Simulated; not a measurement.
# Li9S3N (Pm-3m):I_N, thermodynamic levels from a 104-atom cell, part 2 of 2

Wanted: the transition levels of a substitutional impurity in Li9S3N (Pm-3m), from a cell of 104 host atoms with 1 N taken out and 1 I put in.

Place-levels on PBEsol runs: charge-transition levels and formation energies with image-charge correction and potential alignment at the atomic sites.

So far. Step 3 (place-levels, PBEsol): Under PBEsol the gap is 2.37 eV, (+2/+1) 2.37, (+1/0) 2.45 (outside the gap) (with band filling) eV.

## Step 4: The same at the relaxations' own k-points

The relaxations' own energies give the levels at their sampling, for comparison.

File levels.relax_mesh.yaml:

```yaml
host:
  run: host.relax.run
  levels_from: { run: edges.relax.run }
states: [q0.relax.run, qp1_M1.relax.run, qp2.relax.run, q0_M2.relax.run]
chemical_potentials:
  "N":
    energy: -378.471758
    dataset: "<sha256 of the dataset>"
  I:
    energy: -7432.288513
    dataset: <sha256 of the dataset>
```

Run with:

```bash
dft place-levels levels.relax_mesh.yaml -- --threads 4 --pin off --max-ram 7536MiB
```

Numbers of over 12 decimals in the logs are rounded to 6 here.

The log of the run:

```text
(+2/+1) 2.365 eV above the valence edge, 0.000 eV under the conduction edge
[...]
formation energy of charge +2: -1.160 eV with the Fermi level at the valence edge
formation energy of charge +1: +1.205 eV with the Fermi level at the valence edge
formation energy of charge 0: +3.653 eV with the Fermi level at the valence edge
  edges by pbesol of host.levels_from (edges.relax.run), its mesh sampled to repeats of 27.27 Å (the valence edge +0.075 eV and the conduction edge -0.572 eV from those of the host's own run), gap 2.365 eV; the host is sampled to repeats of 15.43 Å
[... the lines on each state left out ...]
```

Run time: 0.26 s. Hardware: 4 threads of Intel Xeon Platinum 8223CL at 3.00GHz (Skylake/Cascade Lake), shared host.

Levels between neighbouring charges, in eV above the valence top:

```csv
,gap (eV),(+2/+1),(+1/0)
"one point at (¼, ¼, ¼)",2.37,2.36,2.45
a 2×2×2 shifted mesh,2.37,2.37,2.45
```

Going from one point at (¼, ¼, ¼) to a 2×2×2 shifted mesh moves the levels that carry no band-filling term by up to 0.00 eV and formation energies against the elements by up to 0.00 eV; band-filling terms, which differ between samplings, are in these energies.

## Step 5: place-levels, LDA

LDA on the same structure is run to see how far the result rests on the functional, though not on the errors that semilocal functionals share; the sampling changes too, to one point at (¼, ¼, ¼), so differences hold both changes.

File qp1_M1.lda/input.yaml:

```yaml
crystal:
  checkpoint: "../qp1_M1.relax.run"
  host: checkpoint
total_charge: 1
basis:
  ecutwfc: 420
  xc_grid: 2
hamiltonian:
  xc: lda
kpoints:
  mp_grid: { grid: [1, 1, 1], shift: [0.25, 0.25, 0.25] }
magnetization:
  spin_polarized: true
  initial_magnetization: 1
  spin_locking: { lock_magnetization: hard }
scf:
  occupations: { method: fermi_dirac, width: 0.01 }
  max_iter: 100
output:
  forces: true
  eigenvalues: true
  charged_corrections:
    epsilon: 4.54
    static_epsilon: 11.18
    defect_position: [0.5, 0.5, 0.5]
  eigenstates: { localisation: true }
  populations: true
  efg: {}
  band_densities: [{ bands: [v1, v1] }, { bands: [c1, c1] }]
  write_density: true
  write_potential: true
  volumetric_format: npy
checkpoint:
  write: "../qp1_M1.lda.run"
  compress: false
  write_wavefunctions: false
  write_every: 100000
```

Wall time 70 s (4 threads); peak memory 3.9 GiB.

File levels.lda.yaml:

```yaml
host:
  run: host.lda.run
  levels_from: { run: edges.lda.run }
states: [q0.lda.run, qp1_M1.lda.run, qp2.lda.run, q0_M2.lda.run]
geometry_from:
  q0.lda.run: q0.relax.run
  qp1_M1.lda.run: qp1_M1.relax.run
  qp2.lda.run: qp2.relax.run
  q0_M2.lda.run: q0_M2.relax.run
  host.lda.run: host.relax.run
chemical_potentials:
  "N":
    energy: -373.57575
    dataset: "<sha256 of the dataset>"
  I:
    energy: -7355.860241
    dataset: <sha256 of the dataset>
```

Run with:

```bash
dft place-levels levels.lda.yaml -- --threads 4 --pin off --max-ram 7536MiB
```

The log of the run:

```text
(+2/+1) 2.393 eV above the valence edge, in the conduction band
[...]
formation energy of charge +2: -1.428 eV with the Fermi level at the valence edge
formation energy of charge +1: +0.966 eV with the Fermi level at the valence edge
formation energy of charge 0: +3.387 eV with the Fermi level at the valence edge
  edges by lda of host.levels_from (edges.lda.run), its mesh sampled to repeats of 27.27 Å (the valence edge +0.076 eV and the conduction edge -0.571 eV from those of the host's own run), gap 2.363 eV; the host is sampled to repeats of 15.43 Å
[... the lines on each state left out ...]
```

Elapsed: 0.46 s, on 4 threads.

Under LDA the gap is 2.36 eV, (+2/+1) 2.39 (outside the gap), (+1/0) 2.42 (outside the gap) (with band filling) eV.

## Step 6: Side by side

Levels between neighbouring charges, in eV above each run's own valence top:

```csv
,gap (eV),(+2/+1),(+1/0),CPU time a state at this stage (restarts are quicker than cold starts)
"PBEsol, 2×2×2 shifted mesh",2.37,2.37,2.45,11 min
"LDA on PBEsol structures, (¼, ¼, ¼)",2.36,2.39,2.42,3.1 min
```

## Step 7: Summary of results

```yaml
gap_of_the_host: 2.37 eV (PBEsol)
level_plus_2_plus_1: 2.37 eV above the valence top, at the conduction bottom
level_plus_1_over_0: 2.45 eV above the valence top, past the conduction bottom (2.63 eV above the valence top without the band-filling term)
lowest_of_the_charges_placed_just_above_the_valence_top_0p02_ev: +2
lowest_of_the_charges_placed_just_below_the_conduction_bottom_0p02_ev: +2
lowest_formation_energy_at_mid_gap_of_the_charges_run_elemental_references: 1.21 eV
```

What this shows: Of the charges placed (0, +1 and +2), +2 is the lowest from 0.02 eV above the valence top to 0.02 eV below the conduction bottom, a gap of 2.37 eV. (+2/+1) lies 0.00 eV from a band edge, less than the doubt on such levels. Charges above +2 and below 0 were not placed, so these runs say nothing of levels that involve them. States placed: +2 at 0 μB; +1 at 1 μB; 0 at 2 μB and 0 μB. Other spin states or structures, where not listed, weren't placed. The program finds carriers beyond a band edge of the host and adds a band-filling term at charge 0 (-0.19 eV); steps to such a charge show no bound level, and a defect level inside a band would be read the same way. I is taken at its element; compounds, which aren't counted here, bound the chemical potentials and would shift these formation energies. Going from one point at (¼, ¼, ¼) to a 2×2×2 shifted mesh moves the levels that carry no band-filling term by up to 0.00 eV and formation energies against the elements by up to 0.00 eV; band-filling terms, which differ between samplings, are in these energies. The program doubts the alignment of potentials for at least one state, a sign that the cell is small. Limits: PBEsol makes the gap too small and tends to spread out bound carriers; where a gas molecule sets a chemical potential or the host's formation energy, its binding is uncorrected; spin–orbit coupling, which can matter with heavy atoms, is left out.

[Logs are printed without paths, hosts, clocks, repeated set-up lines and the standing remarks that a program may print on its own settings, such as how far it seeks lower states.]

[Hosts, paths, dates, database ids (printed as entryN), source tags and the programs' standing remarks are cut or masked in the printed files.]

[Where a table of states has a column of steps, it counts the stored structures, which are thinned; the runs took as many ionic steps or more.]

[A defect's name tells the site on which it was built; relaxed atoms can leave that site.]

[For some hosts the program warned that the k-mesh of the response run may be too coarse for force constants and the static dielectric constant; such warnings are not shown here.]
